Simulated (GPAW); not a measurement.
Entries from a set of simulations; values are calculated unless marked as measured.

```cif
data_bn
_symmetry_space_group_name_H-M 'F-43m'
_symmetry_Int_Tables_number 216
_cell_length_a 3.6150
_cell_length_b 3.6150
_cell_length_c 3.6150
_cell_angle_alpha 90.000
_cell_angle_beta 90.000
_cell_angle_gamma 90.000
_cell_volume 47.24
loop_
_atom_site_label
_atom_site_type_symbol
_atom_site_symmetry_multiplicity
_atom_site_Wyckoff_symbol
_atom_site_fract_x
_atom_site_fract_y
_atom_site_fract_z
_atom_site_occupancy
N1 N 4 c 0.25000 0.25000 0.25000 1
B1 B 4 a 0.00000 0.00000 0.00000 1
_calc_subject 'BN (Qingsongite): optical spectrum from first principles'
_calc_method 'DFT, PBE, plane-wave PAW (GPAW data sets), scalar-relativistic, RPA, optical limit'
_calc_program 'GPAW 26.7.0'
_calc_settings 'response mesh 16×16×16, line width 0.15 eV, local field cutoff 50 eV, cutoff 500 eV, RPA kernel'
_calc_cost '1 run, 3.5 s in all on 1 thread of Arm Neoverse V1, shared host (the runs of this entry)'
_calc_notes 'Excitons and phonon-assisted transitions are missing; PBE gaps are as a rule too small, which pulls the onset down and ε∞ up.'
_calc_electronic_dielectric_constant_eps_infinity_mean_over_x_y_and_z_by_symmetry_where_fewer_were_run_rpa '4.53'
_calc_main_peak_of_im_epsilon_first_axis '11.9 eV'
```

[Machine, clock and banner lines and Python warnings are left out of the logs.]

[Logs are printed without paths, hosts, clocks, repeated set-up lines and the standing remarks that a program may print on its own settings, such as how far it seeks lower states.]

[Hosts, paths, dates, database ids (printed as entryN), source tags and the programs' standing remarks are cut or masked in the printed files.]
